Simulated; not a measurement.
# The self-interstitial F_i (8-fold void) in LiF (Fm-3m) at charge −1

Wanted: the geometry of F_i (8-fold void) at charge −1 in LiF (Fm-3m), and the states that it brings. We take a cell of 54 host atoms with 1 F put in.

Main program and level: unnamed code; plane-wave PAW DFT, PBEsol and HSE06; relaxation and single points of a defect supercell at fixed charge in a uniform background.

## Step 1: The structure

The cell holds 55 atoms: 27 Li and 28 F. Cell: a = 8.499 Å, b = 8.499 Å, c = 8.499 Å, α = 60.0°, β = 60.0°, γ = 60.0°. It derives from LiF (space group Fm-3m). Nearest the centre at fractional (0.083, 0.750, 0.750): F55 at 0.00 Å, Li17 at 1.73 Å, F54 at 1.73 Å, F16 at 1.73 Å, F12 at 1.73 Å, Li5 at 1.73 Å, Li13 at 1.73 Å, Li35 at 1.73 Å. The cell carries charge −1.

As a file:

```xyz
55
Lattice="0.0000 6.0099 6.0099 6.0099 0.0000 6.0099 6.0099 6.0099 0.0000" Properties=species:S:1:pos:R:3 pbc="T T T"
Li    0.0000    0.0000    0.0000
F     2.0033    2.0033    2.0033
Li    2.0033    2.0033    0.0000
F     4.0066    4.0066    2.0033
Li    4.0066    4.0066    0.0000
F     6.0099    6.0099    2.0033
Li    2.0033    0.0000    2.0033
F     4.0066    2.0033    4.0066
Li    4.0066    2.0033    2.0033
F     6.0099    4.0066    4.0066
Li    6.0099    4.0066    2.0033
F     8.0132    6.0099    4.0066
Li    4.0066    0.0000    4.0066
F     6.0099    2.0033    6.0099
Li    6.0099    2.0033    4.0066
F     8.0132    4.0066    6.0099
Li    8.0132    4.0066    4.0066
F    10.0165    6.0099    6.0099
Li    0.0000    2.0033    2.0033
F     2.0033    4.0066    4.0066
Li    2.0033    4.0066    2.0033
F     4.0066    6.0099    4.0066
Li    4.0066    6.0099    2.0033
F     6.0099    8.0132    4.0066
Li    2.0033    2.0033    4.0066
F     4.0066    4.0066    6.0099
Li    4.0066    4.0066    4.0066
F     6.0099    6.0099    6.0099
Li    6.0099    6.0099    4.0066
F     8.0132    8.0132    6.0099
Li    4.0066    2.0033    6.0099
F     6.0099    4.0066    8.0132
Li    6.0099    4.0066    6.0099
F     8.0132    6.0099    8.0132
Li    8.0132    6.0099    6.0099
F    10.0165    8.0132    8.0132
Li    0.0000    4.0066    4.0066
F     2.0033    6.0099    6.0099
Li    2.0033    6.0099    4.0066
F     4.0066    8.0132    6.0099
Li    4.0066    8.0132    4.0066
F     6.0099   10.0165    6.0099
Li    2.0033    4.0066    6.0099
F     4.0066    6.0099    8.0132
Li    4.0066    6.0099    6.0099
F     6.0099    8.0132    8.0132
Li    6.0099    8.0132    6.0099
F     8.0132   10.0165    8.0132
Li    4.0066    4.0066    8.0132
F     6.0099    6.0099   10.0165
Li    6.0099    6.0099    8.0132
F     8.0132    8.0132   10.0165
Li    8.0132    8.0132    8.0132
F    10.0165   10.0165   10.0165
F     9.0148    5.0082    5.0082
```

Known beforehand: the electronic dielectric constant, 2.09, and the static one, 9.46, from a response run on this crystal (DFPT, PBEsol) at that run's own cell.

The cell's shortest repeat is 8.5 Å.

## Step 2: Relaxing the atoms, PBEsol

Each atom starts 0.05 Å or so off its site in a random direction: a symmetric start keeps its symmetry, and would miss off-centre moves and Jahn–Teller distortions. Forces are taken at one point at (¼, ¼, ¼). The cell holds 1 electron more than the neutral one, with a uniform background that keeps it neutral on the whole.

The input, qm1.relax/input.yaml:

```yaml
crystal:
  lattice:
    - [0.0, 2.00329385, 2.00329385]
    - [2.00329385, 0.0, 2.00329385]
    - [2.00329385, 2.00329385, 0.0]
  atoms:
    - { symbol: Li, position: [0.0, 0.0, 0.0] }
    - { symbol: F, position: [0.5, 0.5, 0.5] }
  supercell: [3, 3, 3]
  defects: [{ interstitial: { symbol: F, position: [0.083333, 0.75, 0.75] } }]
total_charge: -1
basis:
  ecutwfc: 420
  xc_grid: 2
hamiltonian:
  xc: pbesol
  pseudopotentials: { kind: paw, paw: { folder: soft_1 }, xc_functional: pbe }
kpoints:
  mp_grid: { grid: [1, 1, 1], shift: [0.25, 0.25, 0.25] }
scf:
  occupations: { method: fixed }
  max_iter: 100
output:
  forces: true
  charged_corrections:
    epsilon: 2.09
    static_epsilon: 9.46
    defect_position: [0.083333, 0.75, 0.75]
relax:
  f_tol: 0.02
  max_steps: 60
  random_displacement: { amplitude: 0.05, seed: 909 }
checkpoint:
  write: "../qm1.relax.run"
  compress: false
  write_wavefunctions: true
  write_every: 100000
```

On the command line:

```bash
> dft run input.yaml --threads 8 --pin off --max-ram 18841MiB --backend cpu --events-out ev --progress --plain --runs-dir out
```

Numbers of over 12 decimals in the logs are rounded to 6 here.

The program printed:

```text
[... repeated set-up lines and file paths are left out, and long positions are rounded to six places ...]
Engine: dft, aarch64-unknown-linux-gnu
Pseudopotentials: kind: paw
Pseudopotential: Li, paw, valence charge 3, recommended cutoff 420 eV (normal), soft_1/Li.paw
Pseudopotential: F, paw, valence charge 7, recommended cutoff 420 eV (normal), soft_1/F.paw
Functional definition: PBEsol
  exchange = pbesol_x
  correlation = pbesol_c
Crystal: 55 atoms, lattice volume = 434.138 Å³
Basis set: ecut = 420 eV, 8441 PW (Γ), exchange–correlation on 120×120×120 points (8 copies of the dense FFT grid, shifted against one another)
Bands: 194, of which v1, the nominal top of the filled ones, is band 139 counted from 1 (138 counted from 0)
Symmetry: 1 space group operations
k-points: 1
Non-local potential: Li, projectors of the file, l = 0: 3, l = 1: 2, l = 2: 1
Non-local potential: F, projectors of the file, l = 0: 2, l = 1: 2, l = 2: 1
PAW form: soft (Blöchl's): semilocal exchange-correlation on the pseudo side does not see the compensation charge
PAW frozen core: F, regenerated for the run's functional, and the local potential with it (the file was generated under x = pbe(κ = 0.804, μ = 0.219515), c = pbe(β = 0.066725))
PAW one-centre angular grid: Li, 110 points (default); XC on 64 Gauss nodes
PAW one-centre angular grid: F, 110 points (default); XC on 64 Gauss nodes
Initial density: superposition of atomic densities (chi_scale 0.1, normalization cell, long waves kept (reshape's long-wave potential 0.26 eV rms))
Initial wavefunctions: pseudopotential atomic-orbital guess
Functional: x = pbesol(κ = 0.804, μ = 0.123457), c = pbesol(β = 0.046)
SCF iter   1: F=—  HF=-27959.742870 eV  |F-HF|=—  |Δ(HF+E_count)|=         —  Δρ=6.84e-2  dr2=1.14e1  ethr=3.10e-3  ⟨swp⟩=5.0  Hψ=632  notcnv=0  defer=46
preconditioner: auto → Resta (q_TF=auto, 2.533 Å⁻¹)  ε∞=2.9  [insulator: Δε(μ)=3.995 eV  Ē_g=19.598 eV  n_scr=112 (ndim 8)  ℏωp=26.7 eV  f_vac=0.000  ε∞_Penn≈2.9]
SCF iter   2: F=—  HF=-27960.220883 eV  |F-HF|=—  |Δ(HF+E_count)|=   4.78e-1  Δρ=3.42e-2  dr2=2.66e0  ethr=3.10e-3  ⟨swp⟩=2.0  Hψ=296  notcnv=0  defer=46
SCF iter   3: F=—  HF=-27960.880844 eV  |F-HF|=—  |Δ(HF+E_count)|=   6.60e-1  Δρ=1.40e-2  dr2=5.53e-1  ethr=9.58e-4  ⟨swp⟩=3.0  Hψ=288  notcnv=0  defer=53
SCF iter   4: F=—  HF=-27960.970906 eV  |F-HF|=—  |Δ(HF+E_count)|=   9.01e-2  Δρ=1.73e-3  dr2=7.42e-3  ethr=1.99e-4  ⟨swp⟩=2.0  Hψ=234  notcnv=0  defer=53
SCF iter   5: F=—  HF=-27960.981746 eV  |F-HF|=—  |Δ(HF+E_count)|=   1.08e-2  Δρ=1.03e-3  dr2=2.55e-3  ethr=2.67e-6  ⟨swp⟩=2.0  Hψ=318  notcnv=0  defer=53
SCF iter   6: F=—  HF=-27960.981143 eV  |F-HF|=—  |Δ(HF+E_count)|=   6.04e-4  Δρ=1.61e-4  dr2=7.54e-5  ethr=9.18e-7  ⟨swp⟩=3.0  Hψ=237  notcnv=0  defer=53
SCF iter   7: F=-27960.981193 eV  HF=-27960.981192 eV  |F-HF|=1.14e-6  |Δ(HF+E_count)|=   4.95e-5  Δρ=3.71e-5  dr2=5.51e-6  ethr=3.60e-9  ⟨swp⟩=4.0  Hψ=485  notcnv=0
SCF 1 converged in 7 iterations: F = -27960.981193 eV  dr2 = 5.51e-6
  greatest PAW one-centre occupation: 1.000 electrons in one spin orbital (limit 2), on the Li atom at site 16 (counted from 0), in its partial waves of l = 0
relax step   1: F+E_penalty+E_count = -27960.98119324 eV  Δ(F+E_penalty+E_count) = +0.000e0 eV  max|allowed force component| = 7.989e0 eV/Å  Δτ_max = 0.0000 Å  (7 SCF iters, dr2 threshold 1.00e-5 eV, accepted)
[... the SCF cycles and remarks between the steps are left out from here to the last step ...]
relax step   2: F+E_penalty+E_count = -27966.44559776 eV  Δ(F+E_penalty+E_count) = -5.464e0 eV  max|allowed force component| = 3.359e0 eV/Å  Δτ_max = 0.1949 Å  (6 SCF iters, dr2 threshold 1.00e-4 eV, accepted)
relax step   3: F+E_penalty+E_count = -27968.87057653 eV  Δ(F+E_penalty+E_count) = -2.425e0 eV  max|allowed force component| = 8.645e-1 eV/Å  Δτ_max = 0.2000 Å  (6 SCF iters, dr2 threshold 1.00e-4 eV, accepted)
relax step   4: F+E_penalty+E_count = -27969.12083869 eV  Δ(F+E_penalty+E_count) = -2.503e-1 eV  max|allowed force component| = 3.531e-2 eV/Å  Δτ_max = 0.1061 Å  (5 SCF iters, dr2 threshold 4.95e-5 eV, accepted)
relax step   5: F+E_penalty+E_count = -27969.12085077 eV  Δ(F+E_penalty+E_count) = -1.209e-5 eV  max|allowed force component| = 3.529e-2 eV/Å  Δτ_max = 0.0000 Å  (5 SCF iters, accepted)
SCF iter   1: F=—  HF=-27969.121033 eV  |F-HF|=—  |Δ(HF+E_count)|=         —  Δρ=2.73e-4  dr2=1.06e-4  ethr=3.58e-7  ⟨swp⟩=4.0  Hψ=359  notcnv=0  defer=53
SCF iter   2: F=—  HF=-27969.121026 eV  |F-HF|=—  |Δ(HF+E_count)|=   6.55e-6  Δρ=1.32e-4  dr2=2.24e-5  ethr=3.81e-8  ⟨swp⟩=2.0  Hψ=291  notcnv=0  defer=47
SCF iter   3: F=—  HF=-27969.121386 eV  |F-HF|=—  |Δ(HF+E_count)|=   3.60e-4  Δρ=4.29e-5  dr2=4.46e-6  ethr=8.06e-9  ⟨swp⟩=2.0  Hψ=236  notcnv=0  defer=47
SCF iter   4: F=—  HF=-27969.121386 eV  |F-HF|=—  |Δ(HF+E_count)|=   9.04e-8  Δρ=7.81e-6  dr2=1.58e-7  ethr=1.60e-9  ⟨swp⟩=2.0  Hψ=236  notcnv=0  defer=47
SCF iter   5: F=-27969.121386 eV  HF=-27969.121386 eV  |F-HF|=2.90e-8  |Δ(HF+E_count)|=   3.10e-8  Δρ=4.37e-6  dr2=4.51e-8  ethr=3.60e-11  ⟨swp⟩=4.0  Hψ=475  notcnv=0
SCF 6 converged in 5 iterations: F = -27969.121386 eV  dr2 = 4.51e-8
relax step   6: F+E_penalty+E_count = -27969.12138572 eV  Δ(F+E_penalty+E_count) = -5.349e-4 eV  max|allowed force component| = 9.421e-3 eV/Å  Δτ_max = 0.0039 Å  (5 SCF iters, accepted)
NSCF: frozen V_eff on 1 k-points
the band table was solved once a step of the walk had ended and its energy, with any forces and stress, was formed, with the checks that follow a solve (924 applications of the Hamiltonian). They found nothing against the state; [...]
SCF converged after 5 iterations
Free energy (F): -27969.121386 eV
Harris-Foulkes:  -27969.121386 eV  (|F-HF|=2.90e-8)
Internal energy: -27969.121386 eV  (E = F + TS)
E sigma→0 (E₀):  -27969.121386 eV
Fermi energy:    2.928036 eV
--- Per-component energies (eV) ---
  E_band       = -3117.749367
  E_kinetic    = 6051.097289
  E_local      = -18018.779182  (includes V_loc(G=0)·N_el)
  E_nonlocal   = 1935.532375
  E_hartree    = 6257.741616
  E_xc         = -2405.905913
  E_vxc        = -3108.493548  (∫ρ·V_xc dr)
  E_paw        = -6168.137145  (= ΣΔE_a)
  E_vpaw       = -2492.622023  (= ΣTr[D̂ρ^β])
  E_aug_tail   = 0.027296  (compensation charges beyond the density's cutoff)
  E_ewald      = -15621.886116
  E_core_change = 1.188395  (= ΣΔE_core)
  E_smearing   = -0.000000  (= −TS)
  E_closure    = -0.000000  (closes the sum)
  E_deformation_potential = -15.990046  (in the stress; not in F)
  Σ components = -27969.121386   (vs F -27969.121386, Δ=0.00e0)
--- Forces (eV/Å), atoms counted from 1 ---
  atom   1  Li     0.00215801    -0.00095380     0.00120857
  atom   2  F     -0.00013089     0.00176630     0.00205328
  [... 2 atoms left out ...]
  atom   5  Li    -0.00115001     0.00442753     0.00056455
  [... 6 atoms left out ...]
  atom  12  F     -0.00307935    -0.00942146    -0.00118321
  atom  13  Li     0.00562483    -0.00545500     0.00174379
  [... 2 atoms left out ...]
  atom  16  F      0.00428771     0.00419600     0.00022667
  atom  17  Li    -0.00464437     0.00703628    -0.00120369
  atom  18  F      0.00235718    -0.00535094    -0.00442087
  [... 16 atoms left out ...]
  atom  35  Li    -0.00331900    -0.00370170     0.00236905
  [... 12 atoms left out ...]
  atom  48  F     -0.00052639    -0.00267496    -0.00150936
  [... 5 atoms left out ...]
  atom  54  F      0.00119982     0.00740128     0.00152356
  atom  55  F     -0.00518840     0.00317317    -0.00158248
  max |Σ_I F_I| component: 1.86e-5 eV/Å
--- Charged-cell corrections in eV (Makov–Payne, q = -1.000 e, ε = 9.460) ---
  F (periodic)     = -27969.121386  (uncorrected; the corrections below are reported, never added to it)
  E_corr1          = +0.290309  (monopole, q²α_M/2εL)
  F Makov-Payne    = -27968.831076  (F + E_corr1; no measured alignment; for a localised charge, not one spread in a band: unchecked)
  no potential alignment in this run, which stands beside a crystal: run the host's input off dft write-host-input, and read the two finished runs by dft place-levels (neither reads a slab, a wire or a sheet, whose cell leaves a vacuum)
--- Band table (eV) ---
  k-point 0: bands = ["-39.2952", "-39.2757", "-39.2735", "-39.2728", [... 186 left out ...] "19.0546", "19.2799", "19.2859", "19.5255"]
--- Relaxed structure (6 steps of the walk, 6 accepted, 0 SCFs on fresh bases) ---
  F+E_penalty+E_count = -27969.12138572 eV   max|allowed force component| = 9.421e-3 eV/Å
  atoms:
    - { symbol: Li, position: [0.003131, 0.001108, 0.001791] }
    - { symbol: F, position: [0.164075, 0.169262, 0.170113] }
    [... 2 atoms left out ...]
    - { symbol: Li, position: [-0.002201, 0.003999, 0.665854] }
    [... 6 atoms left out ...]
    - { symbol: F, position: [0.188789, 0.435378, 0.857480] }
    - { symbol: Li, position: [0.001330, 0.663580, 0.003333] }
    [... 2 atoms left out ...]
    - { symbol: F, position: [0.187794, 0.855500, 0.434828] }
    - { symbol: Li, position: [-0.002780, 0.669555, 0.665657] }
    - { symbol: F, position: [0.190179, 0.854956, 0.856268] }
    [... 16 atoms left out ...]
    - { symbol: Li, position: [0.334770, 0.666047, 0.668609] }
    [... 12 atoms left out ...]
    - { symbol: F, position: [0.832622, 0.499655, 0.834294] }
    [... 5 atoms left out ...]
    - { symbol: F, position: [0.766433, 0.856205, 0.854763] }
    - { symbol: F, position: [0.082229, 0.751863, 0.750997] }
```

The job ended after 11 s (8 threads of Arm Neoverse V2, shared host; peak memory 0.83 GiB; 70 s of CPU time).

Step by step:

```
step  energy less that of the first step (eV)  largest force component (eV/Å)
   1                                   0.0000                          7.9887
   2                                  -5.4644                          3.3595
   3                                  -7.8894                          0.8645
   4                                  -8.1396                          0.0353
   5                                  -8.1397                          0.0353
   6                                  -8.1402                          0.0094
```

The atoms that moved most (Å, from the sites as typed, ahead of the random displacement, the mean shift of all atoms taken out):

```
atom      dx      dy      dz  length
 F18   0.261   0.275   0.270   0.465
 F54   0.259  -0.277  -0.266   0.464
 F16  -0.266  -0.269   0.258   0.458
 F12  -0.251   0.274  -0.257   0.452
Li25  -0.027   0.029  -0.027   0.048
Li41   0.027  -0.028  -0.027   0.047
 Li3  -0.028  -0.023   0.028   0.046
Li31   0.025   0.024   0.027   0.044
```

The largest force component ends at 0.0094 eV/Å, within the tolerance of 0.02 eV/Å. The energy fell by 8.14 eV, counted from the randomly displaced start.

Neighbours of F55 at the end:

```
atom  distance (Å)
 Li5         1.750
Li13         1.751
Li35         1.753
Li17         1.753
 F54         2.192
 F16         2.194
 F18         2.195
 F12         2.196
```

[end of part 1 of 2]

[Logs are printed without paths, hosts, clocks, repeated set-up lines and the standing remarks that a program may print on its own settings, such as how far it seeks lower states.]

[Hosts, paths, dates, database ids (printed as entryN), source tags and the programs' standing remarks are cut or masked in the printed files.]

[A defect's name tells the site on which it was built; relaxed atoms can leave that site.]

[For some hosts the program warned that the k-mesh of the response run may be too coarse for force constants and the static dielectric constant; such warnings are not shown here.]
